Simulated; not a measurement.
# CaO (Fm-3m): V_Ca-H, q = −1, part 2 of 2

Aim: the structure, spin and electronic states of V_Ca-H in CaO (Fm-3m) with charge −1. The model is a cell of 54 host atoms with 1 Ca taken out and 1 H put in.

Plane-wave PAW DFT, r2SCAN; relaxation and single points of a defect supercell at fixed charge in a uniform background.

So far. Step 2 (Relaxing the atoms, r2SCAN): Neighbours of the added atoms: H54: O28 0.97, Ca35 2.68, Ca47 2.68 Å.

## 3. Levels and charges at this geometry

Level of this step: plane-wave PAW DFT, r2SCAN; single point of a charged defect supercell on the structure relaxed with r2SCAN; PAW set soft_1.

Defect states can disperse in a cell of this size, so the energy is taken again at a 2×2×2 shifted mesh, on the relaxed structure. This run also reports how far each state near the gap is spread.

The sampling is now a 2×2×2 shifted mesh.

File qm1.point/input.yaml:

```yaml
crystal:
  checkpoint: "../qm1.relax.run"
  host: checkpoint
total_charge: -1
basis:
  ecutwfc: 500
  xc_grid: 2
hamiltonian:
  xc: r2scan
  pseudopotentials: { kind: paw, paw: { folder: soft_1 } }
kpoints:
  mp_grid: { grid: [2, 2, 2], shift: [0.5, 0.5, 0.5] }
scf:
  occupations: { method: fermi_dirac, width: 0.01 }
  max_iter: 60
output:
  forces: true
  eigenvalues: true
  charged_corrections:
    epsilon: 3.85
    static_epsilon: 16.67
    defect_position: [0.666667, 0.666667, 0.333333]
  eigenstates: { localisation: true }
  populations: true
  band_densities: [{ bands: [v1, v1] }, { bands: [c1, c1] }]
  write_density: true
  write_potential: true
  volumetric_format: npy
checkpoint:
  read: "../qm1.relax.run"
  write: "../qm1.point.run"
  compress: false
  write_wavefunctions: false
  write_every: 100000
```

Run with:

```
$ dft run input.yaml --threads 4 --pin off --max-ram 15073MiB --backend cpu --events-out ev --progress --plain --runs-dir out
```

Numbers of over 12 decimals in the logs are rounded to 6 here.

The log of the run:

```text
[...]
crystal.checkpoint: the structure is that of <dir>, a `relax` run, at its step 6: its result, under r2scan at a charge of -1 e; 54 atoms read, 0 with a starting moment; crystal.structure_sha256 for this input is
[...]
Crystal: 54 atoms, lattice volume = 744.345 Å³
Basis set: ecut = 500 eV, 18883 PW (Γ), exchange–correlation on 150×150×150 points (8 copies of the dense FFT grid, shifted against one another)
Bands: 266, of which v1, the nominal top of the filled ones, is band 212 counted from 1 (211 counted from 0)
Symmetry: 1 space group operations
[...]
k-points: 4 of 8 (time reversal used)
[...]
SCF iter   6: F=-62821.097409 eV  HF=-62821.097409 eV  |F-HF|=1.88e-8  |Δ(HF+E_count)|=   1.59e-8  Δρ=2.50e-6  dr2=3.47e-8  dr2_τ=5.08e-9  ethr=2.36e-11  ⟨swp⟩=24.2  Hψ=9428  notcnv=0
SCF 1 converged in 6 iterations: F = -62821.097409 eV  dr2 = 3.47e-8
[...]
SCF converged after 6 iterations
Free energy (F): -62821.097409 eV
[...]
Internal energy: -62821.097409 eV  (E = F + TS)
E sigma→0 (E₀):  -62821.097409 eV
Fermi energy:    9.384129 eV
[...]
--- Forces (eV/Å), atoms counted from 1 ---
  atom   1  Ca     0.00404201     0.00298270     0.00729215
  atom   2  O     -0.00266817    -0.00301930    -0.00143739
  [... 10 atoms left out ...]
  atom  13  Ca    -0.00299384     0.00621648     0.00723598
  [... 1 atom left out ...]
  atom  15  Ca    -0.00264981     0.01254682     0.01149217
  [... 12 atoms left out ...]
  atom  28  O      0.00129241    -0.00115229    -0.03075116
  [... 3 atoms left out ...]
  atom  32  O      0.00533025     0.00862939     0.00796850
  [... 1 atom left out ...]
  atom  34  O     -0.01089401    -0.00794322    -0.00169858
  [... 4 atoms left out ...]
  atom  39  Ca     0.01073935    -0.00323137     0.01201465
  [... 4 atoms left out ...]
  atom  44  O      0.00845138     0.00528350     0.00984824
  [... 1 atom left out ...]
  atom  46  O     -0.00646286    -0.01263113    -0.00359755
  [... 3 atoms left out ...]
  atom  50  O     -0.00725664    -0.00955741    -0.01269629
  [... 3 atoms left out ...]
  atom  54  H     -0.00226808    -0.00084071     0.02207778
  max |Σ_I F_I| component: 4.62e-2 eV/Å
--- Charged-cell corrections in eV (Makov–Payne, q = -1.000 e, ε = 3.850 of the electrons, 16.670 with the ions) ---
[...]
E_corr1          = +0.595995  (monopole, q²α_M/2εL)
  F Makov-Payne    = n/a  (the rows are of the electrons' constant alone; dft place-levels tells what screens the charge)
[...]
--- Band table (eV) ---
[...]
[... further k-points left out ...]
--- Löwdin populations: 54 sites ---
  site symbol       q [e]
     0     Ca      8.3364
     1      O      7.3701
  [... 10 atoms left out ...]
    12     Ca      8.3336
  [... 1 atom left out ...]
    14     Ca      8.3335
  [... 12 atoms left out ...]
    27      O      7.0773
  [... 3 atoms left out ...]
    31      O      7.3745
  [... 1 atom left out ...]
    33      O      7.3745
  [... 4 atoms left out ...]
    38     Ca      8.3335
  [... 4 atoms left out ...]
    43      O      7.3745
  [... 1 atom left out ...]
    45      O      7.3745
  [... 3 atoms left out ...]
    49      O      7.3767
  [... 3 atoms left out ...]
    53      H      0.6325
  spilling = 0.018580 (of n_electrons = 424.000000)
--- Band densities, each state counted as filled ---
  window                                       electrons  max residual (eV)  cut levels
  bands: [v1, v1]                               2.000000             1.4e-9           0
  bands: [c1, c1]                               2.000000             4.4e-4           0
```

Run time: 96 s. Hardware: 4 threads of Arm Neoverse V2, shared host; peak memory 4.6 GiB.

Under r2SCAN at a 2×2×2 shifted mesh the largest force component on this structure is 0.03 eV/Å.

From eigenstates.tsv, first k-point; energies on the run's zero. The participation number counts the atoms that a state is spread over, of 54; bands count from 0.

| spin | band | energy (eV) | occupation | participation | largest share on | share |
| --- | --- | --- | --- | --- | --- | --- |
| both | 206 | 6.787 | 2.00 | 18.0 | O50 | 0.12 |
| both | 207 | 6.845 | 2.00 | 15.4 | O50 | 0.19 |
| both | 208 | 6.941 | 2.00 | 14.2 | O50 | 0.16 |
| both | 209 | 6.942 | 2.00 | 10.1 | O34 | 0.15 |
| both | 210 | 7.074 | 2.00 | 14.2 | O50 | 0.19 |
| both | 211 | 7.148 | 2.00 | 11.0 | O44 | 0.14 |
| both | 212 | 11.820 | 0.00 | 40.8 | Ca5 | 0.04 |
| both | 213 | 11.847 | 0.00 | 43.2 | Ca25 | 0.03 |
| both | 214 | 11.875 | 0.00 | 44.0 | Ca31 | 0.04 |
| both | 215 | 12.339 | 0.00 | 40.9 | Ca29 | 0.06 |
| both | 216 | 12.355 | 0.00 | 41.7 | Ca29 | 0.05 |

Under r2SCAN at the first k-point of a 2×2×2 shifted mesh, the highest filled state is spread over 11 of 54 atoms, and the lowest empty one, 4.67 eV above it, is spread over 41 of 54 atoms.

Löwdin populations of the atoms near the centre, and their excess over far atoms of the same element, which can also hold differences between inequivalent host sites (the log counts sites from 0):

| atom | distance from the centre (Å) | electrons | excess |
| --- | --- | --- | --- |
| H54 | 1.36 | 0.632 | - |
| O28 | 2.33 | 7.077 | -0.294 |
| O46 | 2.56 | 7.375 | 0.003 |
| O34 | 2.56 | 7.375 | 0.003 |
| O44 | 2.56 | 7.375 | 0.003 |
| O32 | 2.56 | 7.375 | 0.003 |
| O50 | 2.56 | 7.377 | 0.005 |
| Ca15 | 3.28 | 8.334 | -0.004 |

Smooth density of the highest filled band in the ac plane at fractional y = 0.667, through the centre, with atoms of Ca within 0.45 Å of it.

Ten steps, logarithmic in the rise over the least value, from '_' (-0.02 × 1e-3 Å⁻³) to '@' (2.69 × 1e-3 Å⁻³), each cell a mean:
```
##%%**--::::::----::::----==++++++==++**##**--::::::::==++
++####==--------::::::----==++******==--++++--::::::----::
::==++==----------::..::::--++**##**++::--====--::::::::::
::======----====--::....::::==++****++::==****++--::::::::
::--======--==++==--....::::::--++++==::==**##**++--::::..
::--======--==****==..::::::..::--====::==**####**==--::::
::::------::--++**++==--::::::::--****++====****++====----
----::::::....::++++++==::::----::++####**++========------
----::::......::==++++++++******++==++**##**--::::::::::::
::--::::..::::::::::--**##%%%%@@%%##++--====--..::::::..::
::--::::..::::::::..::==**%%@@@@@@@@**--==++==--__--::::..
::------::..::::::....::++##%%@@@@@@##==**####**==__--::::
::======--::..::::......::==**##%%%%**==**%%@@%%**------::
::==++++==--::::--::::::--::--==****++--++%%@@@@%%**====--
++++++====----==++++--==++++++==------::==##%%@@@@%%**++**
##%%**==----==****++++**########**==::..::++##%%%%%%##****
**####++----==++**++++++##%%@@@@%%**==....--==++******==++
++====--::----==++==--====##@@@@@@%%**::--======++++++==--
----::::::::--====--::--::==##@@@@@@##==++####**++++++==--
::::::::::::------::..::::::++**%%%%##==**%%%%%%##**++==--
::::::::::::::::::::....::::..==++****==**%%@@@@%%##**==--
--::::::::..::::--::....::::::::--====--++%%@@@@@@%%##==--
++--::::::....::--::::::::......--++**++==++##%%####****++
**++--::::::::::::::--------------++####**======++====++**
```
Columns run along a (10.2 Å), rows up along c (10.2 Å). Atoms in or near the plane, at fractional coordinates: Ca at (0.99, 0.01), Ca at (0.99, 0.33), Ca at (0.00, 0.67), Ca at (0.33, 0.00), Ca at (0.33, 0.33), Ca at (0.33, 0.67), Ca at (0.67, 0.01), Ca at (0.67, 0.66).

Smooth density of the lowest empty band in the ac plane at fractional y = 0.667, through the centre, with atoms of Ca within 0.45 Å of it.

Ten steps, logarithmic in the rise over the least value, from '0' (0.00 × 1e-2 Å⁻³) to '9' (1.36 × 1e-2 Å⁻³), each cell a mean:
```
98876678999987666788887666679
98766677899987666667887665668
77655677788876666666676666667
77665567777766666655566666667
77766567887766666665566666677
87776667998766667877666666789
99776678899766667888766666899
99876678999976667888887666899
99876566899987666788887666789
99876566799877666677887666678
88766566678765555556777656667
77766556677765444444566665667
77776666777765432223456666667
87766777888765431111245667778
98666678999765431000123567889
98765668999865432000002345789
99866667999986543100001245689
98876667899887654321001245679
77666677788777665432111245677
76656667777766666654333345677
76655667777766666765555545677
86655668998766667887666666689
97655678999876667888876667889
99866678999976667888887666889
```
Columns run along a (10.2 Å), rows up along c (10.2 Å). Atoms in or near the plane, at fractional coordinates: Ca at (0.99, 0.01), Ca at (0.99, 0.33), Ca at (0.00, 0.67), Ca at (0.33, 0.00), Ca at (0.33, 0.33), Ca at (0.33, 0.67), Ca at (0.67, 0.01), Ca at (0.67, 0.66).

Valence density in the ac plane at fractional y = 0.667, through the centre, with atoms of Ca within 0.45 Å of it. It is the smooth field of the valence electrons, not physical close to the nuclei.

Ten even steps from '0' (0.0 e/Å³) to '9' (6.5 e/Å³), each cell a mean:
```
75200000278510000037741000015
22100000013310000001220000001
00000000000000000000000000000
00000000000000000000000000000
00000000000000000000000000000
00000001110000000110000000011
41000002564100000354100000146
95100001698400000389620000149
87200000267510000158840000015
33100000012210000013421000001
00000000000000000000000000000
00000000000000000000000000000
00000000000000000000000000000
00000000100000000000000000011
31000002452000000000000000256
84000001698300000000000000169
86200000378510000000000000026
33100000024310000000000000001
00000000000000000000000000000
00000000000000000000000000000
00000000000000000000000000000
00000000110000000121000000122
41000002553100000366300000257
95100001698400000279720000159
```
Columns run along a (10.2 Å), rows up along c (10.2 Å). Atoms in or near the plane, at fractional coordinates: Ca at (0.99, 0.01), Ca at (0.99, 0.33), Ca at (0.00, 0.67), Ca at (0.33, 0.00), Ca at (0.33, 0.33), Ca at (0.33, 0.67), Ca at (0.67, 0.01), Ca at (0.67, 0.66).

From the caveats of place-levels on the r2SCAN run of this state at a 2×2×2 shifted mesh, each cut to its opening words:

- charge −1: it parts from the run at its places by a charge that spreads by about 3 Å along one vector (1.4 Å or more is wide), by its potential at epsilon 3.85, taken for [...]
- charge −1: its alignment with the host at atomic sites is doubtful: the cell is too small to show whether the defect's potential has decayed: take a larger one

## 4. What came out

```
charge                                                                 : −1
total moment                                                           : none, the run has no spin polarisation
energy gained in the first finished relaxation of this state as set up : 1.77 eV, from the start as set up
largest displacement from the places given at the start                : 0.17 Å
atoms nearest to the centre                                            : H 1.36, O 2.33, O 2.56, O 2.56, O 2.56, O 2.56, O 2.56 Å
highest filled state at the first k-point                              : spread over 11 of 54 atoms
lowest empty state at the first k-point                                : 4.67 eV above it, spread over 41 of 54 atoms
```

What this shows: At charge −1 the cell relaxes by 1.77 eV from its start (a figure that depends in part on that start) in its first finished relaxation; after the last one (r2SCAN) atoms stand up to 0.17 Å from the places given at the start; at the first k-point the highest filled state is spread over 11 of 54 atoms and the lowest empty one lies 4.67 eV above it. place-levels (r2SCAN) holds charge −1 at 0 μB (lowest) and 2 μB (4.62 eV over the lowest), and puts (0/−1) at 0.14 eV above the valence top, with a gap of 4.20 eV. The energy fell by 1.774 eV from the randomly displaced start; against the sites as typed, O50 ends farthest off, by 0.17 Å, once the mean shift is taken out. Against a neutral run at the same places, place-levels reads the difference in charge as wide (2.96 Å where it is widest against the cell, wide from 1.44 Å); the carrier so read can be that of either run. What this leaves open: r2SCAN makes the gap too small and tends to spread out bound carriers.

[Logs are printed without paths, hosts, clocks, repeated set-up lines and the standing remarks that a program may print on its own settings, such as how far it seeks lower states.]

[Hosts, paths, dates, database ids (printed as entryN), source tags and the programs' standing remarks are cut or masked in the printed files.]

[A defect's name tells the site on which it was built; relaxed atoms can leave that site.]

[For some hosts the program warned that the k-mesh of the response run may be too coarse for force constants and the static dielectric constant; such warnings are not shown here.]
